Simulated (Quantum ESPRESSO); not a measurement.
# Cr2CdSe4: spin-resolved density of states

Wanted: the exchange-split electronic structure of Cr2CdSe4.

Program: Quantum ESPRESSO 7.5. Level of theory: PBE with U = 3.5 eV on Cr d (ortho-atomic projectors); plane waves with GBRV 1.5 PBE potentials, no spin-orbit coupling. Results are calculated unless marked as measured.

## 1. Starting point

The structure is cubic, space group Fd-3m (No. 227). The conventional cell has a = 10.740 Å, b = 10.740 Å, c = 10.740 Å, α = 90.00°, β = 90.00°, γ = 90.00°. Nearest to Cr lie 6 Se at 2.54 Å. Nearest to Cd lie 4 Se at 2.59 Å. Nearest to Se lie 3 Cr at 2.54 Å and 1 Cd at 2.59 Å. Farther neighbours and most contacts between anions are not listed.

The cell comes from the Crystallography Open Database.

## 2. The magnetic state

This state came out lowest in a comparison of starts that is told elsewhere.

Input file pw.in:

```
&CONTROL
  calculation = 'scf'
  prefix = 'pwscf'
  outdir = './tmp'
  pseudo_dir = './pseudo'
  disk_io = 'low'
/
&SYSTEM
  ibrav = 0
  celldm(1) = 8
  nat = 14
  ntyp = 3
  ecutwfc = 40
  ecutrho = 280
  nbnd = 92
  occupations = 'smearing'
  smearing = 'fd'
  degauss = 0.00734986
  nspin = 2
  starting_magnetization(1) = 0.2143
  starting_magnetization(2) = 0
  starting_magnetization(3) = 0
/
&ELECTRONS
  conv_thr = 2.8d-08
  electron_maxstep = 150
  mixing_beta = 0.3
/
ATOMIC_SPECIES
Cr     51.9961 cr_pbe_v1.5.uspp.F.UPF
Cd    112.4140 cd_pbe_v1.uspp.F.UPF
Se     78.9710 se_pbe_v1.uspp.F.UPF
CELL_PARAMETERS alat
   0.0000000000000    1.2684786611550    1.2684786611550
   1.2684786611550    0.0000000000000    1.2684786611550
   1.2684786611550    1.2684786611550    0.0000000000000
ATOMIC_POSITIONS crystal
Cr      0.6250000000    0.6250000000    0.6250000000
Cr      0.1250000000    0.6250000000    0.6250000000
Cr      0.6250000000    0.6250000000    0.1250000000
Cr      0.6250000000    0.1250000000    0.6250000000
Cd      0.0000000000    0.0000000000    0.0000000000
Cd      0.2500000000    0.2500000000    0.2500000000
Se      0.3894000000    0.3894000000    0.3894000000
Se      0.4182000000    0.8606000000    0.8606000000
Se      0.3894000000    0.3894000000    0.8318000000
Se      0.8606000000    0.4182000000    0.8606000000
Se      0.8318000000    0.3894000000    0.3894000000
Se      0.8606000000    0.8606000000    0.8606000000
Se      0.3894000000    0.8318000000    0.3894000000
Se      0.8606000000    0.8606000000    0.4182000000
K_POINTS automatic
6 6 6 0 0 0
HUBBARD {ortho-atomic}
U Cr-3d 3.5000
```

Started as:

```sh
OMP_NUM_THREADS=1 mpirun -n 4 pw.x -nk 4 -in pw.in > pw.out
```

What it wrote:

```text
Program PWSCF v.7.5 starts

     Message from routine setup:
     using ibrav=0 with symmetry is DISCOURAGED, use correct ibrav instead

     K-points division:     npool     =       4
     Subspace diagonalization in iterative solution of the eigenvalue problem:

     bravais-lattice index     =            0
     lattice parameter (alat)  =       8.0000  a.u.
     unit-cell volume          =    2090.0152 (a.u.)^3
     number of atoms/cell      =           14
     number of atomic types    =            3
     number of electrons       =       128.00
     number of Kohn-Sham states=           92
     kinetic-energy cutoff     =      40.0000  Ry
     charge density cutoff     =     280.0000  Ry
     scf convergence threshold =      2.8E-08
     mixing beta               =       0.3000
     number of iterations used =            8  plain     mixing
     Exchange-correlation= SLA  PW   PBE  PBE
                           (   1   4   3   4   0   0   0)
     Hubbard projectors: ortho-atomic
     Hubbard parameters of DFT+U (Dudarev formulation) in eV:
     U(Cr-3d) =  3.5000

     Internal variables: lda_plus_u =T, lda_plus_u_kind = 0

     Internal variables: orbital_resolved =F, hub_pot_fix =F, apply_U = F

     celldm(1)=   8.000000  celldm(2)=   0.000000  celldm(3)=   0.000000
     celldm(4)=   0.000000  celldm(5)=   0.000000  celldm(6)=   0.000000

     crystal axes: (cart. coord. in units of alat)
               a(1) = (   0.000000   1.268479   1.268479 )
               a(2) = (   1.268479   0.000000   1.268479 )
               a(3) = (   1.268479   1.268479   0.000000 )

     reciprocal axes: (cart. coord. in units 2 pi/alat)
               b(1) = ( -0.394173  0.394173  0.394173 )
               b(2) = (  0.394173 -0.394173  0.394173 )
               b(3) = (  0.394173  0.394173 -0.394173 )

     PseudoPot. # 1 for Cr read from file:
     cr_pbe_v1.5.uspp.F.UPF
     Pseudo is Ultrasoft + core correction, Zval = 14.0

     PseudoPot. # 2 for Cd read from file:
     cd_pbe_v1.uspp.F.UPF
     Pseudo is Ultrasoft + core correction, Zval = 12.0

     PseudoPot. # 3 for Se read from file:
     se_pbe_v1.uspp.F.UPF
     Pseudo is Ultrasoft + core correction, Zval =  6.0

     atomic species   valence    mass     pseudopotential
     Cr               14.00    51.99610     Cr( 1.00)
     Cd               12.00   112.41400     Cd( 1.00)
     Se                6.00    78.97100     Se( 1.00)

     Starting magnetic structure
     atomic species   magnetization
     Cr              0.214
     Cd              0.000
     Se              0.000

     48 Sym. Ops., with inversion, found (24 have fractional translation)

   Cartesian axes

     site n.     atom                  positions (alat units)
         1        Cr     tau(   1) = (   1.5855983   1.5855983   1.5855983  )
         2        Cr     tau(   2) = (   1.5855983   0.9513590   0.9513590  )
         3        Cr     tau(   3) = (   0.9513590   0.9513590   1.5855983  )
         4        Cr     tau(   4) = (   0.9513590   1.5855983   0.9513590  )
         5        Cd     tau(   5) = (   0.0000000   0.0000000   0.0000000  )
         6        Cd     tau(   6) = (   0.6342393   0.6342393   0.6342393  )
         7        Se     tau(   7) = (   0.9878912   0.9878912   0.9878912  )
         8        Se     tau(   8) = (   2.1833055   1.6221305   1.6221305  )
         9        Se     tau(   9) = (   1.5490661   1.5490661   0.9878912  )
        10        Se     tau(  10) = (   1.6221305   2.1833055   1.6221305  )
        11        Se     tau(  11) = (   0.9878912   1.5490661   1.5490661  )
        12        Se     tau(  12) = (   2.1833055   2.1833055   2.1833055  )
        13        Se     tau(  13) = (   1.5490661   0.9878912   1.5490661  )
        14        Se     tau(  14) = (   1.6221305   1.6221305   2.1833055  )

     number of k points=    16  Fermi-Dirac smearing, width (Ry)=  0.0073
                       cart. coord. in units 2pi/alat
        k(    1) = (   0.0000000   0.0000000   0.0000000), wk =   0.0046296
        k(    2) = (   0.0656955   0.0656955  -0.0656955), wk =   0.0370370
        k(    3) = (   0.1313910   0.1313910  -0.1313910), wk =   0.0370370
        k(    4) = (  -0.1970865  -0.1970865   0.1970865), wk =   0.0185185
        k(    5) = (   0.1313910  -0.0000000   0.0000000), wk =   0.0277778
        [... 11 further k-points ...]

     Dense  grid:   165375 G-vectors     FFT dimensions: (  80,  80,  80)

     Smooth grid:    71441 G-vectors     FFT dimensions: (  60,  60,  60)

     Check: negative core charge=   -0.000002
     Generating pointlists ...
     new r_m :   0.2475 (alat units)  1.9798 (a.u.) for type    1
     new r_m :   0.2527 (alat units)  2.0214 (a.u.) for type    2
     new r_m :   0.2475 (alat units)  1.9798 (a.u.) for type    3

     Initial potential from superposition of free atoms

     starting charge     122.9993, renormalised to     128.0000

     negative rho (up, down):  2.622E-02 2.504E-02

     STARTING HUBBARD OCCUPATIONS:

     =================== HUBBARD OCCUPATIONS ===================
     ------------------------ ATOM    1 ------------------------
     Tr[ns(  1)] (up, down, total) =   3.40000  0.00000  3.40000
     Atomic magnetic moment for atom   1 =   3.40000
     [... lines left out ...]
     ------------------------ ATOM    2 ------------------------
     Tr[ns(  2)] (up, down, total) =   3.40000  0.00000  3.40000
     Atomic magnetic moment for atom   2 =   3.40000
     [... lines left out ...]
     ------------------------ ATOM    3 ------------------------
     Tr[ns(  3)] (up, down, total) =   3.40000  0.00000  3.40000
     Atomic magnetic moment for atom   3 =   3.40000
     [... lines left out ...]
     ------------------------ ATOM    4 ------------------------
     Tr[ns(  4)] (up, down, total) =   3.40000  0.00000  3.40000
     Atomic magnetic moment for atom   4 =   3.40000
     [... lines left out ...]
     Number of occupied Hubbard levels =   13.6000

     Atomic wfc used for Hubbard projectors are orthogonalized

     Starting wfcs are   90 randomized atomic wfcs +    2 random wfcs

     Self-consistent Calculation

     iteration #  1     ecut=    40.00 Ry     beta= 0.30
     Davidson diagonalization with overlap
     ethr =  1.00E-02,  avg # of iterations =  5.8

     =================== HUBBARD OCCUPATIONS ===================
     ------------------------ ATOM    1 ------------------------
     Tr[ns(  1)] (up, down, total) =   3.60960  0.34335  3.95295
     Atomic magnetic moment for atom   1 =   3.26625
     [... lines left out ...]
     ------------------------ ATOM    2 ------------------------
     Tr[ns(  2)] (up, down, total) =   3.60960  0.34335  3.95295
     Atomic magnetic moment for atom   2 =   3.26625
     [... lines left out ...]
     ------------------------ ATOM    3 ------------------------
     Tr[ns(  3)] (up, down, total) =   3.60960  0.34335  3.95295
     Atomic magnetic moment for atom   3 =   3.26625
     [... lines left out ...]
     ------------------------ ATOM    4 ------------------------
     Tr[ns(  4)] (up, down, total) =   3.60960  0.34335  3.95295
     Atomic magnetic moment for atom   4 =   3.26625
     [... lines left out ...]
     Number of occupied Hubbard levels =   15.8118

     negative rho (up, down):  2.439E-02 2.557E-02

     total energy              =   -1279.75253512 Ry
     estimated scf accuracy    <       2.63680327 Ry

     total magnetization       =    12.00 Bohr mag/cell
     absolute magnetization    =    14.35 Bohr mag/cell

     iteration #  2     ecut=    40.00 Ry     beta= 0.30
     Davidson diagonalization with overlap
     ethr =  2.06E-03,  avg # of iterations =  2.1

     negative rho (up, down):  2.328E-02 2.634E-02

     total energy              =   -1280.17264374 Ry
     estimated scf accuracy    <       0.34884612 Ry

     total magnetization       =    12.05 Bohr mag/cell
     absolute magnetization    =    15.55 Bohr mag/cell

     [... further iterations left out ...]

     iteration # 13     ecut=    40.00 Ry     beta= 0.30
     Davidson diagonalization with overlap
     ethr =  8.25E-11,  avg # of iterations =  5.7

     negative rho (up, down):  2.259E-02 4.097E-02

     total energy              =   -1280.28255113 Ry
     estimated scf accuracy    <       0.00000010 Ry

     total magnetization       =    12.00 Bohr mag/cell
     absolute magnetization    =    16.10 Bohr mag/cell

     iteration # 14     ecut=    40.00 Ry     beta= 0.30
     Davidson diagonalization with overlap
     ethr =  7.89E-11,  avg # of iterations =  1.8

     negative rho (up, down):  2.259E-02 4.097E-02

     Magnetic moment per site  (integrated on atomic sphere of radius R)
     atom   1 (R=0.247)  charge= 12.1166  magn=  3.1505
     atom   2 (R=0.247)  charge= 12.1166  magn=  3.1505
     atom   3 (R=0.247)  charge= 12.1166  magn=  3.1505
     atom   4 (R=0.247)  charge= 12.1166  magn=  3.1505
     atom   5 (R=0.253)  charge=  9.8241  magn= -0.0085
     atom   6 (R=0.253)  charge=  9.8241  magn= -0.0085
     atom   7 (R=0.247)  charge=  3.9018  magn= -0.1735
     atom   8 (R=0.247)  charge=  3.9018  magn= -0.1735
     atom   9 (R=0.247)  charge=  3.9018  magn= -0.1735
     atom  10 (R=0.247)  charge=  3.9018  magn= -0.1735
     atom  11 (R=0.247)  charge=  3.9018  magn= -0.1735
     atom  12 (R=0.247)  charge=  3.9018  magn= -0.1735
     atom  13 (R=0.247)  charge=  3.9018  magn= -0.1735
     atom  14 (R=0.247)  charge=  3.9018  magn= -0.1735

     End of self-consistent calculation

     =================== HUBBARD OCCUPATIONS ===================
     ------------------------ ATOM    1 ------------------------
     Tr[ns(  1)] (up, down, total) =   3.94969  0.46186  4.41155
     Atomic magnetic moment for atom   1 =   3.48783
     [... lines left out ...]
     ------------------------ ATOM    2 ------------------------
     Tr[ns(  2)] (up, down, total) =   3.94969  0.46186  4.41155
     Atomic magnetic moment for atom   2 =   3.48783
     [... lines left out ...]
     ------------------------ ATOM    3 ------------------------
     Tr[ns(  3)] (up, down, total) =   3.94969  0.46186  4.41155
     Atomic magnetic moment for atom   3 =   3.48783
     [... lines left out ...]
     ------------------------ ATOM    4 ------------------------
     Tr[ns(  4)] (up, down, total) =   3.94969  0.46186  4.41155
     Atomic magnetic moment for atom   4 =   3.48783
     [... lines left out ...]
     Number of occupied Hubbard levels =   17.6462

     [... lines left out ...]
     the Fermi energy is     7.9582 ev

!    total energy              =   -1280.28255124 Ry
     estimated scf accuracy    <          7.2E-09 Ry
     smearing contrib. (-TS)   =      -0.00127464 Ry
     internal energy E=F+TS    =   -1280.28127660 Ry

     The total energy is F=E-TS. E is the sum of the following terms:
     one-electron contribution =    -584.79605108 Ry
     hartree contribution      =     351.51518824 Ry
     xc contribution           =    -407.24167903 Ry
     ewald contribution        =    -640.25124521 Ry
     Hubbard energy            =       0.49251049 Ry

     total magnetization       =    12.00 Bohr mag/cell
     absolute magnetization    =    16.10 Bohr mag/cell

     convergence has been achieved in  14 iterations

=------------------------------------------------------------------------------=
   JOB DONE.
=------------------------------------------------------------------------------=
```

The job ended after 3.1 min (4 MPI ranks of Intel Xeon 6975P-C (Granite Rapids), shared host; peak memory 1.8 GiB).

Spin moment in the atom's sphere by atom:

```tsv
atom	spin moment in the atom's sphere (μB)
Cr1	3.15
Cr2	3.15
Cr3	3.15
Cr4	3.15
Cd5	-0.01
Cd6	-0.01
Se7	-0.17
Se8	-0.17
Se9	-0.17
Se10	-0.17
Se11	-0.17
Se12	-0.17
Se13	-0.17
Se14	-0.17
```

Read from the output:

* smearing term TS: 0.01734 eV
* magnetization: 12.00 μB
* absolute magnetization: 16.10 μB
* final state: ferromagnetic

(Continued in part 2 of 2.)

[Logs and program files are shortened in this print: banners, set-up blocks, solver, clock and traceback lines can be left out without a mark of their own.]

[Logs are printed without paths, hosts, clocks, repeated set-up lines and the standing remarks that a program may print on its own settings, such as how far it seeks lower states.]

[Hosts, paths, dates, database ids (printed as entryN), source tags and the programs' standing remarks are cut or masked in the printed files.]

[Where a cell is said to come from a database of computed structures, the database is the Materials Project.]
